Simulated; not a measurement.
# ZnS (F-43m): modes against uniaxial strain along [110], part 2 of 3

Wanted: the shifts of the zone-centre modes of ZnS (F-43m) with strain.

DFT LDA, scalar-relativistic, plane waves, PAW; PAW set soft_1.

So far. Step 3 (Tight relaxation): The forces vanish by symmetry and the pressure is -0.006 GPa, within the tolerances set. The cell now holds 18.58 Å³/atom.

The database entry behind the starting cell differs from later determinations by our own check (about 0.1 % short), so it need not match the best structure at ambient conditions.

### Step 4. Zone-centre response at rest

The modes at rest are the reference of the series, and the response to a field gives the dielectric tensor and the Born charges.

The input, input.yaml:

```yaml
crystal:
  lattice:
    - [0.0, 2.6483577737, 2.6483577737]
    - [2.6483577737, 0.0, 2.6483577737]
    - [2.6483577737, 2.6483577737, 0.0]
  atoms:
    - { symbol: S, position: [0.0, 0.0, 0.0] }
    - { symbol: Zn, position: [0.75, 0.75, 0.75] }
kpoints:
  mp_grid: { grid: [12, 12, 12] }
hamiltonian:
  xc: lda
  pseudopotentials: { kind: paw, paw: { folder: soft_1 }, xc_functional: pbe }
scf:
  occupations: { method: fixed }
output:
  eigenvalues: true
phonons:
  method: dfpt
  dielectric: true
  rigid_motions: translations
```

Run with:

```sh
$ dft run input.yaml --threads 4 --pin off --max-ram 10240MiB --backend cpu --events-out ev --progress --plain --runs-dir out
```

Numbers of over 12 decimals in the logs are rounded to 6 here.

The program printed:

```text
[...]
Crystal: 2 atoms, lattice volume = 37.150 Å³
Basis set: ecut = 420 eV, 725 PW (Γ), exchange–correlation on 54×54×54 points (8 copies of the dense FFT grid, shifted against one another)
Bands: 13, of which v1, the nominal top of the filled ones, is band 9 counted from 1 (8 counted from 0)
Symmetry: 24 space group operations
k-points: 280 of 1728 (irreducible under 4 space group operations, time reversal used)
[...]
SCF iter   1: F=—  HF=-4117.546344 eV  |F-HF|=—  |Δ(HF+E_count)|=         —  Δρ=3.82e-2  dr2=3.38e-1  ethr=3.10e-3  ⟨swp⟩=5.1  Hψ=21841  notcnv=0  defer=531
[...]
SCF iter   9: F=-4117.442650 eV  HF=-4117.442650 eV  |F-HF|=4.73e-11  |Δ(HF+E_count)|=  4.32e-10  Δρ=3.18e-7  dr2=1.74e-11  ethr=1.00e-12  ⟨swp⟩=8.1  Hψ=25295  notcnv=0
SCF 1 converged in 9 iterations: F = -4117.442650 eV  dr2 = 1.74e-11
[...]
NSCF: frozen V_eff on 1 k-points
DFPT response loops at Γ: preconditioner auto → none (the input reference at scf.mixing.eps_inf says where Resta's filter doesn't serve); β = 0.50; Broyden in place of MSR1
── the response to a field inside a basis, on 12×12×12 k-points: an SCF that follows is theirs, and a resumed run solves both again ──
Bands: 10, of which v1, the nominal top of the filled ones, is band 9 counted from 1 (8 counted from 0)
k-points: 182 of 1728 (irreducible under 6 space group operations, time reversal used)
[...]
Eigensolver: Dense (182 Hₖ)
SCF iter   1: F=—  HF=-4117.443009 eV  |F-HF|=—  |Δ(HF+E_count)|=         —  Δρ=2.48e-4  dr2=5.10e-6  ethr=1.00e-1
[...]
SCF iter   4: F=-4117.443008 eV  HF=-4117.443008 eV  |F-HF|=1.87e-9  |Δ(HF+E_count)|=   3.32e-6  Δρ=7.12e-6  dr2=7.32e-9  ethr=2.83e-8
SCF 1 converged in 4 iterations: F = -4117.443008 eV  dr2 = 7.32e-9
[...]
SCF converged after 9 iterations
Free energy (F): -4117.442650 eV
[...]
Internal energy: -4117.442650 eV  (E = F + TS)
E sigma→0 (E₀):  -4117.442650 eV
Fermi energy:    6.298099 eV
[...]
--- Band table (eV; the first three rows and the last of 280) ---
  k-point 0: bands = [... 5 lower, 0.1084, 6.2981, 6.2981, 6.2981, 8.4174, 12.4672, 12.4672, 12.4672]
  k-point 1: bands = [... 5 lower, 0.1072, 5.6610, 6.2198, 6.2198, 8.9054, 12.4036, 12.5995, 12.5995]
  k-point 2: bands = [... 5 lower, 0.1058, 4.4829, 6.0192, 6.0192, 9.5321, 12.5147, 12.9015, 12.9015]
  k-point 279: bands = [... 5 lower, 0.5833, 1.3201, 3.1883, 3.2863, 11.8024, 12.4468, 14.0808, 14.2587]
--- Phonons (Γ-DFPT): 2 representative perturbations + reference, on 280 of 1728 k-points (Σ response iterations 6) ---
  k mesh reduced under 4 symmetry operations, with k and −k counted as one. Each operation leaves every solved perturbation unchanged. A smaller set is not considered because the run solves the response to a homogeneous field
  ASR residual: 2.687e-4 → 0.000e0 eV/Å²; symmetrization residual: 3.566e-6 eV/Å²
  ASR residual per site (eV/Å²): 2.97e-5 2.69e-4
  Γ frequencies (cm⁻¹): 0.00 0.00 0.00 290.72 290.72 290.72
  ε∞ (high-frequency dielectric tensor):
        6.175087     0.000000     0.000000
        0.000000     6.175087     0.000000
        0.000000     0.000000     6.175087
  ε⁰ (static dielectric tensor: ions relaxed, cell fixed):
        8.799993     0.000000    -0.000000
        0.000000     8.799993     0.000000
       -0.000000     0.000000     8.799993
  ε⁰ − ε∞ (ionic part):
        2.624906     0.000000    -0.000000
        0.000000     2.624906     0.000000
       -0.000000     0.000000     2.624906
  softest optical mode at Γ: 290.72 cm⁻¹; the repairs (sum rule, projections) moved no ω² at Γ by more than (1.14 cm⁻¹)²
  Born effective charges Z* (e; rows j = field, columns β = displacement):
    site 0:
        -1.89819   -0.00000    0.00000
        -0.00000   -1.89819   -0.00000
         0.00000   -0.00000   -1.89819
    site 1:
         1.89819    0.00000   -0.00000
         0.00000    1.89819    0.00000
        -0.00000    0.00000    1.89819
  Z* charge neutrality: 1.576e-4 e pre-enforcement
  solved inside a basis spanned on kpoints, on 12×12×12 k-points, its susceptibility summed on 16×16×16: ε∞ is read to err by 1.6e-2, Z* by 1.3e-2 e (field_mesh: kpoints solves on kpoints); Z* is corrected for what the basis lacks
  optical modes at Γ without the LO–TO term, one row a degenerate level:
      ω (cm⁻¹)  modes    IR ((D/Å)²/amu)
        290.72      3            11.5928
  optical modes at Γ + LO–TO along q̂ = [1.0000, 0.0000, 0.0000]:
      ω (cm⁻¹)  modes    IR ((D/Å)²/amu)
        290.72      2             7.7286
        347.05      1             3.8643
  optical modes at Γ + LO–TO along q̂ = [0.0000, 1.0000, 0.0000]:
      ω (cm⁻¹)  modes    IR ((D/Å)²/amu)
        290.72      2             7.7286
        347.05      1             3.8643
  optical modes at Γ + LO–TO along q̂ = [0.0000, 0.0000, 1.0000]:
      ω (cm⁻¹)  modes    IR ((D/Å)²/amu)
        290.72      2             7.7286
        347.05      1             3.8643
```

It took 32 s on 4 threads of Arm Neoverse V1, shared host; peak memory 0.76 GiB.

In the SCF lines HF is the Harris–Foulkes energy and dr2 the Hartree energy of the density residual, in eV; the loop may stop once dr2 is under the threshold and the program's other checks hold. Hψ counts applications of the Hamiltonian.

Numbers from this step:

* sum-rule residual before enforcement: 2.69e-4 eV/Å²
* miss of the charge sum rule: 1.58e-4 e
* estimated error of the dielectric tensor: 0.01589
* estimated error of the Born charges: 0.01258 e
* point group: -43m
* highest optical mode at the zone centre (no LO-TO term): 290.7 cm⁻¹
* lowest optical zone-centre mode: 290.7 cm⁻¹
* mean high-frequency dielectric constant: 6.175
* largest Born charge (third of the trace): -1.898 e
* mean static dielectric constant: 8.8
* top of the zone-centre spectrum with the field: 347.1 cm⁻¹

Without the LO-TO term. Patterns of degenerate modes are one choice out of their space. The modes at Γ (shares of kinetic energy by element, %):

```
mode  frequency (cm⁻¹)  symmetry  S %  Zn %
   1               0.0  acoustic   33    67
   2               0.0  acoustic   33    67
   3               0.0  acoustic   33    67
   4             290.7        T2   67    33
   5             290.7        T2   67    33
   6             290.7        T2   67    33
```

Displacements in mode 4 (290.7 cm⁻¹), the largest set to 1:
```
S1   0.00  1.00  0.00
Zn2  0.00 -0.49  0.00
```

Optical modes at the zone centre, without and with the macroscopic field of the longitudinal modes; each column is sorted by frequency, so a row need not hold one and the same mode. Modes with and without the field, by row:

```
rank among optical modes  no field (cm⁻¹)  q along (1, 0, 0) (cm⁻¹)
                       1            290.7                     290.7
                       2            290.7                     290.7
                       3            290.7                     347.1
```

Born charge (rows field, columns displacement) (e), principal values of the symmetric part by kind of site:

```
atom  atoms with these values    low  middle   high   mean
  S1                        1  -1.90   -1.90  -1.90  -1.90
 Zn2                        1   1.90    1.90   1.90   1.90
```

In full for S1:

```
-1.90  0.00  0.00
 0.00 -1.90  0.00
 0.00  0.00 -1.90
```

High-frequency dielectric tensor:

```
6.18 0.00 0.00
0.00 6.18 0.00
0.00 0.00 6.18
```

Static dielectric tensor (ions relaxed, fixed cell):

```
8.80 0.00 0.00
0.00 8.80 0.00
0.00 0.00 8.80
```

Transverse modes. Lines of the infrared spectrum (strongest = 100):

```
position (cm⁻¹)  label  relative intensity
            291     T2                 100
```

Before it was imposed, the acoustic sum rule was missed by 2.7e-4 eV/Å² and the charge sum rule by 1.6e-4 e. Small misses are needed for a sound result but don't prove that mesh and cutoff are converged. The lowest optical mode is real, 291 cm⁻¹.

### Step 5. A member of the series: uniaxial strain of +4 % along [110]

The cell takes a uniaxial strain of +4 % along [110]. The strained length and the angles are held, while the rest of the cell and the atoms relax.

input.yaml, the sections that differ from step 4:

```yaml
crystal:
  lattice:
    - [0.051854998, 2.7024370867, 2.597443522]
    - [2.7024370867, 0.051854998, 2.597443522]
    - [2.7542920846, 2.7542920846, -1.0e-10]
  atoms:
    - { symbol: S, position: [-0.0026814881, -0.0026814881, 0.0026814881] }
    - { symbol: Zn, position: [0.7526814881, 0.7526814881, 0.7473185119] }
  conventional_axes: [[0, 0, 1], [1, -1, 0], [1, 1, -1]]
output:
  forces: true
  stress: true
  eigenvalues: true
relax:
  adjacent_minimum: "off"
  f_tol: 0.001
  max_steps: 60
  cell: { stress_tol: 0.01, fix: [a, angles] }
# kpoints, hamiltonian, scf: as in step 4
# phonons: removed
```

The program printed:

```text
[...]
Crystal: 2 atoms, lattice volume = 37.925 Å³
Basis set: ecut = 420 eV, 745 PW (Γ)
Bands: 13, of which v1, the nominal top of the filled ones, is band 9 counted from 1 (8 counted from 0)
Symmetry: 4 space group operations
[...]
k-points: 280 of 1728 (time reversal used)
[...]
--- Relaxed structure (4 steps of the walk, 4 accepted, 1 SCFs on fresh bases) ---
[...]
cell:  # Å, volume = 37.6860 Å³
    - [0.051260, 2.703032, 2.579903]
    - [2.703032, 0.051260, 2.579903]
    - [2.7542920846, 2.7542920846, -1.0301935861565297e-10]
  atoms:
    - { symbol: S, position: [-0.00351547, -0.00351547, 0.00351547] }
    - { symbol: Zn, position: [0.753515, 0.753515, 0.746485] }
[key lines of the parts left out:]
SCF converged after 7 iterations
Free energy (F): -4117.424673 eV
Fermi energy:    6.190820 eV
P = ⅓ Tr σ = -1.2821 GPa (-12.821 kbar)
```

Run time: 22 s. Hardware: 4 threads; peak memory 0.49 GiB.

The steps of the relaxation:

```
step  energy less that of the first step (eV)  largest force component (eV/Å)  pressure (GPa)  volume (Å³)
   1                                   0.0000                          0.0498           -1.74        37.93
   2                                  -0.0006                          0.0344           -1.47        37.79
   3                                  -0.0008                          0.0032           -1.28        37.69
   4                                  -0.0008                          0.0003           -1.28        37.69
  5*                                  -0.0007                          0.0003           -1.28        37.69
```

Relaxation steps marked * repeat the geometry before them on a plane-wave basis chosen anew for their cell, so energy and pressure can jump there.

Forces are held to the 4 operations that the run works with; a distortion that breaks them can't arise in this run.

```
conventional cell, symmetrised  before  after  change
                         a (Å)   3.748  3.750  +0.0 %
                         b (Å)   3.895  3.895  -0.0 %
                         c (Å)   5.195  5.160  -0.7 %
              volume (Å³/atom)   18.96  18.84  -0.6 %
```

The relaxed structure:

```cif
data_structure
_symmetry_space_group_name_H-M 'P 1'
_symmetry_Int_Tables_number 1
_cell_length_a 3.7370
_cell_length_b 3.7370
_cell_length_c 3.8952
_cell_angle_alpha 58.590
_cell_angle_beta 58.590
_cell_angle_gamma 60.234
_cell_volume 37.69
loop_
_atom_site_label
_atom_site_type_symbol
_atom_site_fract_x
_atom_site_fract_y
_atom_site_fract_z
_atom_site_occupancy
S1 S 0.99648 0.99648 0.00352 1
Zn2 Zn 0.75352 0.75352 0.74648 1
```

This step gave:

- pressure: -1.282 GPa
- gap on the k-mesh: 1.935 eV
- volume per atom: 18.84 Å³

The largest force component left is 0.28 meV/Å.

### Step 6. Modes of this member: uniaxial strain of +4 % along [110]

The zone-centre modes follow for uniaxial strain of +4 % along [110].

input.yaml, the sections that differ from step 5:

```yaml
crystal:
  lattice:
    - [0.0512596446, 2.7030324401, 2.5799032334]
    - [2.7030324401, 0.0512596446, 2.5799032334]
    - [2.7542920846, 2.7542920846, -1.0e-10]
  atoms:
    - { symbol: S, position: [-0.0035154671, -0.0035154671, 0.0035154671] }
    - { symbol: Zn, position: [0.7535154671, 0.7535154671, 0.7464845329] }
output:
  eigenvalues: true
phonons:
  method: dfpt
# kpoints, hamiltonian, scf: as in step 5
# relax: removed
```

The program printed:

```text
zone centre: on kpoints.mp_grid the ground state, and the responses unless they are solved on pairs of k-points, stand on 476 of the mesh's 1728 k-points, reduced under 2 symmetry operations, with k and −k counted as one. Each operation leaves every solved displacement unchanged or reverses it
[...]
Crystal: 2 atoms, lattice volume = 37.686 Å³
Basis set: ecut = 420 eV, 737 PW (Γ), exchange–correlation on 54×54×54 points (8 copies of the dense FFT grid, shifted against one another)
Bands: 13, of which v1, the nominal top of the filled ones, is band 9 counted from 1 (8 counted from 0)
Symmetry: 4 space group operations
k-points: 476 of 1728 (irreducible under 2 space group operations, time reversal used)
[...]
SCF iter   1: F=—  HF=-4117.528667 eV  |F-HF|=—  |Δ(HF+E_count)|=         —  Δρ=3.82e-2  dr2=3.39e-1  ethr=3.10e-3  ⟨swp⟩=5.1  Hψ=37129  notcnv=0  defer=931
[...]
SCF iter   9: F=-4117.424674 eV  HF=-4117.424674 eV  |F-HF|=3.64e-12  |Δ(HF+E_count)|=   1.09e-9  Δρ=1.99e-7  dr2=8.29e-12  ethr=1.00e-12  ⟨swp⟩=7.1  Hψ=48370  notcnv=0
SCF 1 converged in 9 iterations: F = -4117.424674 eV  dr2 = 8.29e-12
[...]
SCF converged after 9 iterations
Free energy (F): -4117.424674 eV
[...]
Internal energy: -4117.424674 eV  (E = F + TS)
E sigma→0 (E₀):  -4117.424674 eV
Fermi energy:    6.190818 eV
[...]
--- Band table (eV; the first three rows and the last of 476) ---
  k-point 0: bands = [... 5 lower, -0.0328, 5.9513, 6.1438, 6.1908, 8.1260, 12.0651, 12.3320, 12.5498]
  k-point 1: bands = [... 5 lower, -0.0348, 5.3725, 6.0624, 6.0658, 8.6346, 12.0767, 12.4053, 12.6593]
  k-point 2: bands = [... 5 lower, -0.0389, 4.2126, 5.8647, 5.8850, 9.3160, 12.1575, 12.7638, 12.8872]
  k-point 475: bands = [... 5 lower, 0.2531, 1.4428, 3.3150, 3.7267, 8.8951, 9.8003, 17.4632, 18.0564]
[...]
ASR residual: 6.993e-5 → 0.000e0 eV/Å²; symmetrization residual: 3.868e-6 eV/Å²
  ASR residual per site (eV/Å²): 6.99e-5 2.89e-5
  Γ frequencies (cm⁻¹): 0.00 0.00 0.00 277.65 279.02 289.83
  non-analytic LO–TO correction: not included (Born effective charges unavailable; polar crystals: no LO–TO splitting at Γ)
```

Run time: 30 s. Hardware: 4 threads; peak memory 0.94 GiB; 1.9 min of CPU time.

Numbers from this step:

* sum-rule residual before enforcement: 6.99e-5 eV/Å²
* point group: mm2
* highest optical mode at the zone centre (no LO-TO term): 289.8 cm⁻¹
* lowest optical zone-centre mode: 277.6 cm⁻¹

Without the LO-TO term. Patterns of degenerate modes are one choice out of their space. The modes at Γ (shares of kinetic energy by element, %):

```
mode  frequency (cm⁻¹)  symmetry  S %  Zn %
   1               0.0  acoustic   33    67
   2               0.0  acoustic   33    67
   3               0.0  acoustic   33    67
   4             277.6        B2   67    33
   5             279.0        A1   67    33
   6             289.8        B1   67    33
```

Without the LO-TO term the lowest optical mode is real, 278 cm⁻¹, and the highest lies at 289.8 cm⁻¹.

### Step 7. Relaxation of a member: uniaxial strain of -4 % along [110]

The cell takes a uniaxial strain of -4 % along [110]. The strained length and the angles are held, while the rest of the cell and the atoms relax.

input.yaml, the sections that differ from step 6:

```yaml
crystal:
  lattice:
    - [-0.0528320099, 2.5952554728, 2.696191153]
    - [2.5952554728, -0.0528320099, 2.696191153]
    - [2.5424234629, 2.5424234629, 0.0]
  atoms:
    - { symbol: S, position: [0.0029142271, 0.0029142271, -0.0029142271] }
    - { symbol: Zn, position: [0.7470857729, 0.7470857729, 0.7529142271] }
  conventional_axes: [[0, 0, 1], [1, -1, 0], [1, 1, -1]]
output:
  forces: true
  stress: true
  eigenvalues: true
relax:
  adjacent_minimum: "off"
  f_tol: 0.001
  max_steps: 60
  cell: { stress_tol: 0.01, fix: [a, angles] }
# kpoints, hamiltonian, scf: as in step 6
# phonons: removed
```

The program printed:

```text
[...]
Crystal: 2 atoms, lattice volume = 36.305 Å³
Basis set: ecut = 420 eV, 709 PW (Γ)
Bands: 13, of which v1, the nominal top of the filled ones, is band 9 counted from 1 (8 counted from 0)
Symmetry: 4 space group operations
[...]
k-points: 280 of 1728 (time reversal used)
[...]
k-point 279: bands = [... 5 lower, 0.4829, 1.3768, 3.9356, 4.4213, 9.6028, 10.8204, 17.4363, 18.8524]
--- Relaxed structure (5 steps of the walk, 5 accepted, 1 SCFs on fresh bases) ---
[...]
cell:  # Å, volume = 36.5150 Å³
    - [-0.052846, 2.595269, 2.711790]
    - [2.595269, -0.052846, 2.711790]
    - [2.5424234629, 2.5424234629, 0.0]
  atoms:
    - { symbol: S, position: [0.0039065, 0.0039065, -0.0039065] }
    - { symbol: Zn, position: [0.746094, 0.746094, 0.753906] }
[key lines of the parts left out:]
SCF converged after 8 iterations
Free energy (F): -4117.422639 eV
Fermi energy:    6.730119 eV
P = ⅓ Tr σ = 1.4442 GPa (14.442 kbar)
```

Run time: 24 s. Hardware: 4 threads; peak memory 0.48 GiB; 94 s of CPU time.

Relaxation path:

```
step  energy less that of the first step (eV)  largest force component (eV/Å)  pressure (GPa)  volume (Å³)
   1                                   0.0000                          0.0852            2.04        36.30
   2                                  -0.0006                          0.0579            1.71        36.42
   3                                  -0.0009                          0.0047            1.45        36.51
   4                                  -0.0009                          0.0007            1.44        36.52
   5                                  -0.0009                          0.0000            1.44        36.51
  6*                                  -0.0010                          0.0000            1.44        36.51
```

Relaxation steps marked * repeat the geometry before them on a plane-wave basis chosen anew for their cell, so energy and pressure can jump there.

Forces are held to the 4 operations that the run works with; a distortion that breaks them can't arise in this run.

```
conventional cell, symmetrised  before  after  change
                         a (Å)   3.596  3.596  +0.0 %
                         b (Å)   3.745  3.745  +0.0 %
                         c (Å)   5.392  5.424  +0.6 %
              volume (Å³/atom)   18.15  18.26  +0.6 %
```

Final coordinates:

```cif
data_structure
_symmetry_space_group_name_H-M 'P 1'
_symmetry_Int_Tables_number 1
_cell_length_a 3.7539
_cell_length_b 3.7539
_cell_length_c 3.5955
_cell_angle_alpha 61.386
_cell_angle_beta 61.386
_cell_angle_gamma 59.843
_cell_volume 36.51
loop_
_atom_site_label
_atom_site_type_symbol
_atom_site_fract_x
_atom_site_fract_y
_atom_site_fract_z
_atom_site_occupancy
S1 S 0.00391 0.00391 0.99609 1
Zn2 Zn 0.74609 0.74609 0.75391 1
```

Numbers from this step:

* pressure: 1.444 GPa
* gap on the k-mesh: 1.968 eV
* volume per atom: 18.26 Å³

The largest force component left is 0.029 meV/Å.

(Continued in part 3 of 3.)

[Logs are printed without paths, hosts, clocks, repeated set-up lines and the standing remarks that a program may print on its own settings, such as how far it seeks lower states.]

[Hosts, paths, dates, database ids (printed as entryN), source tags and the programs' standing remarks are cut or masked in the printed files.]
